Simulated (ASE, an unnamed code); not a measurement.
# ZnHOF with scattered vacancies (127 atoms): a short ab initio trajectory

Aim: follow ZnHOF with scattered vacancies (127 atoms) for a short time with forces from DFT, then look at structure and electrons in the last frame.

Main program and level: unnamed code; Kohn-Sham DFT, revPBE, PAW (set soft_2), plane waves.

Report form: the programs' logs are mostly left out.

## (1) The starting structure

The cell holds 127 atoms: 32 Zn, 32 H, 31 O and 32 F. Its edges and angles: a = 10.228 Å, b = 12.450 Å, c = 9.433 Å, α = 90.0°, β = 90.0°, γ = 90.0°. It derives from ZnHOF (Pnma, COD entry), repeated 1×4×2. Pnma (COD entry) ZnHOF (cell 10.23, 3.112, 4.716, 90, 90, 90), 1 x 4 x 2 conventional cells, 1 O removed at random; not relaxed, displaced by a Gaussian of 0.02 Å; bonds to H set to neutron lengths (C-H 1.089, N-H 1.015, O-H 0.983, B-H 1.19 Å) where the listed ones are shorter.

## (2) Single point at the start

A single point comes first, to see the forces before anything moves.

Contents of input.yaml:

```yaml
crystal:
  lattice:
    - [10.228, 0.0, 0.0]
    - [0.0, 12.45, 0.0]
    - [0.0, 0.0, 9.433]
  atoms:
    - { symbol: Zn, position: [0.13566, 0.1897, 0.26674] }
    - { symbol: Zn, position: [0.36241, 0.06203, 0.01523], spin: 0.6 }
    - { symbol: Zn, position: [0.86101, 0.06267, 0.23418] }
    - { symbol: Zn, position: [0.63756, 0.18831, 0.48433] }
    - { symbol: H, position: [0.93844, 0.18546, 0.45795] }
    - { symbol: H, position: [0.56416, 0.0622, 0.21025] }
    - { symbol: H, position: [0.06453, 0.06528, 0.03938] }
    - { symbol: H, position: [0.43303, 0.1874, 0.29196] }
    - { symbol: O, position: [0.448, 0.18628, 0.39038] }
    - { symbol: O, position: [0.05004, 0.06039, 0.14415] }
    - { symbol: O, position: [0.55196, 0.06317, 0.10655] }
    - { symbol: O, position: [0.95132, 0.18635, 0.35592] }
    - { symbol: F, position: [0.20325, 0.06419, 0.39103] }
    - { symbol: F, position: [0.29508, 0.18674, 0.13852] }
    - { symbol: F, position: [0.79421, 0.18836, 0.11509] }
    - { symbol: F, position: [0.70154, 0.06633, 0.36199] }
    - { symbol: Zn, position: [0.14038, 0.18684, 0.76384] }
    - { symbol: Zn, position: [0.36438, 0.0641, 0.51548] }
    - { symbol: Zn, position: [0.86402, 0.06171, 0.73557] }
    - { symbol: Zn, position: [0.64393, 0.18698, 0.98721], spin: 0.6 }
    - { symbol: H, position: [0.93579, 0.18491, 0.96307] }
    - { symbol: H, position: [0.56181, 0.06477, 0.7097] }
    - { symbol: H, position: [0.06373, 0.06044, 0.54252] }
    - { symbol: H, position: [0.44231, 0.18975, 0.79076] }
    - { symbol: O, position: [0.05122, 0.06111, 0.64325] }
    - { symbol: O, position: [0.55086, 0.06375, 0.60785] }
    - { symbol: O, position: [0.94994, 0.18624, 0.85928] }
    - { symbol: F, position: [0.20212, 0.06006, 0.88656] }
    - { symbol: F, position: [0.29775, 0.18593, 0.63772] }
    - { symbol: F, position: [0.79779, 0.18739, 0.61069] }
    - { symbol: F, position: [0.70476, 0.06159, 0.86953] }
    - { symbol: Zn, position: [0.13495, 0.43712, 0.26653] }
    [... 89 atom lines left out ...]
    - { symbol: O, position: [0.5532, 0.81243, 0.60737] }
    - { symbol: O, position: [0.95206, 0.93877, 0.85459] }
    - { symbol: F, position: [0.20583, 0.81228, 0.88928] }
    - { symbol: F, position: [0.29255, 0.93852, 0.63665] }
    - { symbol: F, position: [0.79636, 0.9383, 0.61153] }
    - { symbol: F, position: [0.70673, 0.81346, 0.86496] }
magnetization:
  spin_polarized: true
kpoints:
  mp_grid: { grid: [1, 1, 1] }
hamiltonian:
  xc: revpbe
scf:
  occupations: { method: gaussian, width: 0.025 }
  lower_state_search: "off"
output:
  forces: true
```

The run is started by

```bash
$ dft run input.yaml --threads 8 --pin off --max-ram 15872MiB --backend cpu --events-out ev --progress --plain --runs-dir out
```

The job ended after 28 s (8 threads of Arm Neoverse V2, shared host; peak memory 3.4 GiB; 3.6 min of CPU time).

The program notes that starting moments were not kept.

Read from the output:

- free energy: -150413.6018 eV
- free energy per atom: -1184.3591 eV/atom
- SCF cycles: 16
- r.m.s. force component: 0.7832 eV/Å
- longest force: 3.462 eV/Å
- Fermi energy: 6.754 eV

The r.m.s. force component of 0.78 eV/Å sets the starting point.

Neighbours are counted within 2.38 Å (F-Zn), 1.21 Å (H-O), 2.50 Å (Zn-O).

Length of the force by element and coordination:

```tsv
element	coordination	atoms	mean length of the force (eV/Å)	spread	least	most
F	all	32	0.364	0.145	0.117	0.732
H	all	32	1.35	0.784	0.192	2.71
H	0	1	1.99	0	1.99	1.99
H	1	31	1.33	0.787	0.192	2.71
O	all	31	1.34	0.838	0.300	3.46
Zn	all	32	1.51	0.153	1.23	1.88
Zn	5	3	1.47	0.192	1.28	1.73
Zn	6	29	1.52	0.147	1.23	1.88
```

## (3) Dynamics started at 300 K

Without a thermostat the total energy must stay constant, which tests forces and time step. The time step is 0.5 fs, short enough for the stretching of bonds to hydrogen.

Edit input.yaml of step 2 so:

```diff
@@ -18 +18,8 @@
   forces: true
+md:
+  timestep: 0.5
+  n_steps: 86
+  ensemble: nve
+  temperature: 300
+  initial_velocities: maxwell_boltzmann
+  seed: 2002
```

Wall time 26 min (8 threads); peak memory 3.5 GiB; 3.4 h of CPU time.

The program notes that it switched symmetry off.

The trajectory, sampled:

```tsv
time (fs)	T (K)	potential (meV/atom)	conserved (meV/atom)
0.0	300	0.0	0.00
3.0	336	-4.7	-0.06
5.5	342	-5.4	0.00
8.5	366	-8.5	-0.02
11.5	382	-10.6	-0.08
14.5	339	-5.1	-0.01
17.0	321	-2.8	-0.04
20.0	315	-2.0	-0.03
23.0	339	-4.9	-0.01
26.0	400	-12.9	-0.05
28.5	432	-16.9	-0.01
31.5	454	-19.8	-0.04
34.5	435	-17.4	-0.07
37.5	379	-10.1	0.02
40.0	389	-11.5	-0.06
43.0	388	-11.4	-0.04
```

Mean square displacement from the first frame to the last: Zn 0.033 Å², H 0.073 Å², O 0.019 Å², F 0.034 Å².

Table of mean square displacement by time lag:

```tsv
time lag (fs)	F (Å²)	H (Å²)	O (Å²)	Zn (Å²)
0.50	7.9e-6	2.9e-4	9.0e-6	5.7e-6
1.00	3.2e-5	0.00115	3.6e-5	2.3e-5
2.00	1.3e-4	0.00444	1.4e-4	9.2e-5
4.00	4.9e-4	0.0156	5.4e-4	3.7e-4
4.50	6.2e-4	0.0189	6.8e-4	4.6e-4
5.50	9.2e-4	0.0261	9.9e-4	6.9e-4
6.50	0.00127	0.0338	0.00134	9.7e-4
7.50	0.00168	0.0425	0.00174	0.00129
9.00	0.00238	0.0578	0.00242	0.00186
10.00	0.00291	0.0696	0.00293	0.00230
11.00	0.00347	0.0823	0.00347	0.00278
11.50	0.00377	0.0888	0.00376	0.00303
12.50	0.00439	0.101	0.00433	0.00358
14.50	0.00574	0.123	0.00553	0.00479
15.00	0.00609	0.128	0.00583	0.00511
16.00	0.00682	0.135	0.00643	0.00580
17.00	0.00757	0.141	0.00703	0.00652
18.00	0.00835	0.146	0.00763	0.00727
19.50	0.00955	0.152	0.00853	0.00847
20.50	0.0104	0.154	0.00912	0.00930
21.50	0.0112	0.154	0.00970	0.0102
```

The drift taken off is the plain mean over atoms, not the centre of mass, so with hydrogen in the cell the heavy atoms' values at short lags are too large.

Over the second half of 43 fs the temperature averages 401 K with swings of 37 K r.m.s. The conserved energy stays within 0.12 meV/atom, peak to peak. From first frame to last H has the largest mean square displacement, 0.073 Å² at the end; the farthest move is 0.49 Å. The mean temperature of 401 K lies well off the 300 K of the input: without a thermostat, the energy that the start releases heats the cell. The run spans 0.04 ps, too short for its means to be equilibrium values.

## (4) Distances and neighbours late in the run

The g(r) is a mean over the second half; what follows it is taken at the last frame.

Bonds before and after, by the cutoffs listed below:

```tsv
pair	bonds before	bonds after	mean before (Å)	mean after (Å)	spread before (Å)	spread after (Å)
F-Zn	96	96	2.038	2.141	0.029	0.074
H-O	31	31	0.989	0.977	0.032	0.031
Zn-O	93	93	2.126	2.036	0.027	0.065
```

Density 4.46 g/cm³, 9.458 Å³ an atom.

Mean of 16 frames. g(r), total and by pair (bins of 0.2 Å):

```tsv
r (Å)	total	F-F	F-H	F-Zn	F-O	H-H	H-Zn
0.90	1.52	0.00	0.00	0.00	0.00	0.00	0.00
1.10	0.41	0.00	0.00	0.00	0.00	0.00	0.00
1.30	0.00	0.00	0.00	0.00	0.00	0.00	0.00
1.50	0.01	0.00	0.07	0.00	0.00	0.00	0.00
1.70	0.11	0.00	0.73	0.00	0.00	0.00	0.11
1.90	0.69	0.00	2.06	0.69	0.00	0.00	0.04
2.10	2.16	0.00	1.07	8.45	0.00	0.16	0.07
2.30	0.33	0.00	0.08	1.00	0.00	2.23	0.04
2.50	0.48	0.00	0.16	0.00	0.06	2.21	2.10
2.70	1.33	0.27	0.90	0.00	2.40	0.52	3.40
2.90	1.57	3.50	1.94	0.00	4.61	0.74	1.50
3.10	1.93	5.42	1.36	0.00	3.20	1.36	2.75
3.30	0.84	0.56	1.56	0.00	0.19	0.88	1.08
3.50	0.82	0.00	2.31	0.37	0.00	0.13	0.48
3.70	1.13	0.00	1.29	2.78	0.00	0.04	0.57
3.90	0.68	0.00	0.35	2.23	0.14	0.03	0.28
4.10	0.79	0.00	0.28	0.75	2.54	0.19	1.05
4.30	0.72	0.00	0.45	0.03	1.72	1.26	1.57
4.50	0.49	0.25	0.71	0.22	0.40	2.20	0.56
4.70	1.37	1.26	1.85	2.12	0.21	1.88	1.13
4.90	1.21	1.15	0.83	2.54	0.04	0.73	1.25
5.10	0.97	1.80	1.11	0.74	1.08	0.85	1.10
5.30	1.29	2.19	1.85	0.12	2.82	0.55	1.08
5.50	1.10	1.03	1.13	0.35	2.41	0.93	0.63
5.70	1.10	0.95	0.73	0.77	0.91	1.14	0.43
5.90	0.90	1.09	0.39	1.14	0.65	1.19	0.78
6.10	0.96	1.01	0.67	1.77	0.15	2.23	0.68
6.30	0.92	0.61	1.40	0.74	0.00	2.15	0.67
```

Bonds by pair of elements; cutoffs follow the first minimum of g(r), held within bounds set by covalent radii, and pairs that aren't listed don't count as bonded:

```tsv
pair A-B	cutoff (Å)	bonds	mean length (Å)	spread (Å)	shortest (Å)	B about A	A about B
F-Zn	2.38	96	2.14	0.074	1.96	3	3
H-O	1.21	31	0.977	0.031	0.919	0.969	1
Zn-O	2.5	93	2.04	0.065	1.92	2.91	3
```

How many atoms have how many bonded neighbours:

```tsv
element	mean	0	1	3	4	5	6
F	3	0	0	32	0	0	0
H	0.969	1	31	0	0	0	0
O	4	0	0	0	31	0	0
Zn	5.91	0	0	0	0	3	29
```

Bond angles, per cent of each kind in bins of 5°:

```tsv
angle (°)	F-Zn-O	F-Zn-F	Zn-F-Zn	H-O-Zn	Zn-O-Zn
75–80	3.2	1.0	0.0	0.0	0.0
80–85	14.0	8.3	0.0	0.0	0.0
85–90	17.2	31.2	8.3	0.0	3.2
90–95	22.2	41.7	16.7	0.0	37.6
95–100	9.0	17.7	7.3	0.0	38.7
100–105	1.1	0.0	1.0	2.1	16.1
105–110	0.0	0.0	0.0	11.8	4.3
110–115	0.0	0.0	0.0	12.9	0.0
115–120	0.0	0.0	1.0	21.5	0.0
120–125	0.0	0.0	15.6	19.4	0.0
125–130	0.0	0.0	33.3	17.2	0.0
130–135	0.0	0.0	14.6	8.6	0.0
135–140	0.0	0.0	2.1	6.5	0.0
140–145	0.0	0.0	0.0	0.0	0.0
145–150	0.0	0.0	0.0	0.0	0.0
150–155	0.0	0.0	0.0	0.0	0.0
155–160	0.0	0.0	0.0	0.0	0.0
160–165	0.7	0.0	0.0	0.0	0.0
165–170	5.7	0.0	0.0	0.0	0.0
170–175	13.3	0.0	0.0	0.0	0.0
175–180	13.6	0.0	0.0	0.0	0.0
```

Bond angles (no mean is given where the spread exceeds 20°):

```tsv
angle	count	mean (°)	spread (°)
F-Zn-O	279	-	-
F-Zn-F	96	90.8	4.2
Zn-F-Zn	96	116	16.9
H-O-Zn	93	120	8.5
Zn-O-Zn	93	96.4	4.4
```

Bond length by coordination (bonds to H left out):

```tsv
element	coordination	atoms	mean bond length (Å)
Zn	5	3	2.10
Zn	6	29	2.09
```

First main peaks of g(r), for some of the pairs, lie near 3.07 Å (F-F), 1.92 Å (F-H), 2.12 Å (F-Zn), 2.88 Å (F-O), 2.37 Å (H-H) and 2.63 Å (H-Zn). With the cutoffs above, all F atoms have 3, 97 % of H atoms have 1, all O atoms have 4 and 91 % of Zn atoms have 6 bonded neighbours.

## (5) Single point at the last frame

The last frame is solved once more, with the analyses that the dynamics left out.

Contents of input.yaml:

```yaml
crystal:
  lattice:
    - [10.228, 0.0, 0.0]
    - [0.0, 12.45, 0.0]
    - [0.0, 0.0, 9.433]
  atoms:
    - { symbol: Zn, position: [0.11892, 0.17725, 0.26541] }
    - { symbol: Zn, position: [0.36511, 0.06127, 0.00676], spin: 0.6 }
    - { symbol: Zn, position: [0.87262, 0.06561, 0.23956] }
    - { symbol: Zn, position: [0.63429, 0.19423, 0.50056] }
    - { symbol: H, position: [0.91911, 0.17667, 0.46268] }
    - { symbol: H, position: [0.59357, 0.06136, 0.20391] }
    - { symbol: H, position: [0.06193, 0.0715, 0.04764] }
    - { symbol: H, position: [0.42588, 0.18317, 0.28767] }
    - { symbol: O, position: [0.44743, 0.18952, 0.39302] }
    - { symbol: O, position: [0.05185, 0.05895, 0.14481] }
    - { symbol: O, position: [0.56871, 0.06077, 0.1026] }
    - { symbol: O, position: [0.9413, 0.18425, 0.3664] }
    - { symbol: F, position: [0.20358, 0.04991, 0.39263] }
    - { symbol: F, position: [0.28256, 0.17786, 0.14868] }
    - { symbol: F, position: [0.79506, 0.18911, 0.12349] }
    - { symbol: F, position: [0.69541, 0.06392, 0.34777] }
    - { symbol: Zn, position: [0.13252, 0.18779, 0.76733] }
    - { symbol: Zn, position: [0.38261, 0.06946, 0.51573] }
    - { symbol: Zn, position: [0.87596, 0.06649, 0.73755] }
    - { symbol: Zn, position: [0.62547, 0.18483, 0.99296], spin: 0.6 }
    - { symbol: H, position: [0.90663, 0.19606, 0.96428] }
    - { symbol: H, position: [0.60617, 0.05294, 0.69946] }
    - { symbol: H, position: [0.07814, 0.0604, 0.54066] }
    - { symbol: H, position: [0.44572, 0.18726, 0.81339] }
    - { symbol: O, position: [0.05805, 0.06344, 0.64791] }
    - { symbol: O, position: [0.56801, 0.06279, 0.60121] }
    - { symbol: O, position: [0.93435, 0.19162, 0.86789] }
    - { symbol: F, position: [0.21195, 0.06962, 0.87955] }
    - { symbol: F, position: [0.29616, 0.18848, 0.63878] }
    - { symbol: F, position: [0.81164, 0.18359, 0.60371] }
    - { symbol: F, position: [0.70057, 0.06518, 0.84139] }
    - { symbol: Zn, position: [0.13192, 0.43628, 0.26008] }
    [... 89 atom lines left out ...]
    - { symbol: O, position: [0.55354, 0.79965, 0.60683] }
    - { symbol: O, position: [0.93761, 0.94063, 0.85358] }
    - { symbol: F, position: [0.20481, 0.81983, 0.89187] }
    - { symbol: F, position: [0.32014, 0.93571, 0.65096] }
    - { symbol: F, position: [0.79448, 0.93243, 0.59764] }
    - { symbol: F, position: [0.7118, 0.81366, 0.87243] }
magnetization:
  spin_polarized: true
kpoints:
  mp_grid: { grid: [1, 1, 2] }
hamiltonian:
  xc: revpbe
scf:
  occupations: { method: gaussian, width: 0.025 }
  lower_state_search: "off"
output:
  forces: true
  stress: true
  populations: true
  dos:
    method: { smearing: { sigma: 0.15 } }
    de: 0.1
    projected: { site_lists: { F: [F], H: [H], O: [O], Zn: [Zn] } }
  eigenvalues: true
  write_density: true
  write_potential: true
  volumetric_format: npy
  elf: true
```

Wall time 88 s (8 threads); peak memory 9.2 GiB.

The run gave:

| Item | Value |
| --- | --- |
| free energy | -150415.0503 eV |
| free energy per atom | -1184.3705 eV/atom |
| SCF cycles | 15 |
| pressure | 8.584 GPa |
| r.m.s. force component | 0.6872 eV/Å |
| longest force | 3.428 eV/Å |
| Fermi energy | 6.542 eV |
| gap (highest filled to lowest empty level) | 2.475 eV |
| spilling of the projection | 0.006821 |

Neighbours are counted within 2.38 Å (F-Zn), 1.21 Å (H-O), 2.50 Å (Zn-O), the cutoffs taken from the dynamics.

Length of the force by element and coordination:

```tsv
element	coordination	atoms	mean length of the force (eV/Å)	spread	least	most
F	all	32	0.468	0.270	0.127	1.60
H	all	32	1.20	0.748	0.0706	2.94
H	0	1	2.13	0	2.13	2.13
H	1	31	1.17	0.740	0.0706	2.94
O	all	31	1.44	0.730	0.360	3.43
Zn	all	32	0.860	0.281	0.217	1.50
Zn	5	3	0.700	0.0494	0.647	0.766
Zn	6	29	0.877	0.289	0.217	1.50
```

Löwdin charges by element and coordination (they lack the spilled electrons, 0.044 e an atom on average):

```tsv
element	coordination	atoms	mean charge (e)	spread	least	most
F	all	32	-0.697	0.0106	-0.713	-0.667
H	all	32	0.362	0.136	-0.395	0.402
H	0	1	-0.395	0	-0.395	-0.395
H	1	31	0.386	0.0084	0.372	0.402
O	all	31	-1.01	0.0079	-1.04	-0.996
Zn	all	32	1.49	0.0237	1.40	1.51
Zn	5	3	1.42	0.0142	1.40	1.44
Zn	6	29	1.50	0.0047	1.49	1.51
```

Density of states as counts of states in windows of 1 eV (from the Fermi level), total and the larger projections:

```tsv
from (eV)	to (eV)	total up	total down	Zn d	F p	O p	Zn s
-14	-10	0.0	0.0	0.0	0.0	0.0	0.0
-10	-9	8.6	8.6	1.5	1.1	10.6	1.6
-9	-8	21.3	21.3	8.3	3.6	23.2	1.6
-8	-7	29.3	29.3	24.5	21.4	8.8	2.7
-7	-6	76.7	76.7	95.9	33.5	19.8	2.4
-6	-5	87.5	87.5	121.9	33.4	14.7	2.1
-5	-4	56.9	56.9	31.3	59.7	18.9	1.2
-4	-3	31.2	31.2	16.7	19.9	22.8	0.7
-3	-2	35.4	35.4	17.5	10.6	41.0	0.2
-2	-1	3.1	3.1	1.0	0.5	3.2	0.2
-1	1	0.0	0.0	0.0	0.0	0.0	0.0
1	2	1.2	1.2	0.0	0.1	0.1	1.2
2	3	2.2	2.2	0.0	0.3	0.3	2.3
3	4	5.6	5.6	0.0	0.8	1.0	6.3
4	5	8.9	8.9	0.0	1.3	1.8	10.4
```

Between -25 and -14 eV lie 126 more states.

The levels nearest the highest filled one (over half full), pooled over k-points and spins:

```tsv
level less the highest filled one (eV)	occupation
-0.631	1
-0.631	1
-0.0318	1
-0.0318	1
0	1
0	1
2.48	0
2.48	0
2.98	0
2.98	0
3.29	0
3.29	0
```

(Part 1 of 2 ends here.)

[Logs are printed without paths, hosts, clocks, repeated set-up lines and the standing remarks that a program may print on its own settings, such as how far it seeks lower states.]

[Hosts, paths, dates, database ids (printed as entryN), source tags and the programs' standing remarks are cut or masked in the printed files.]
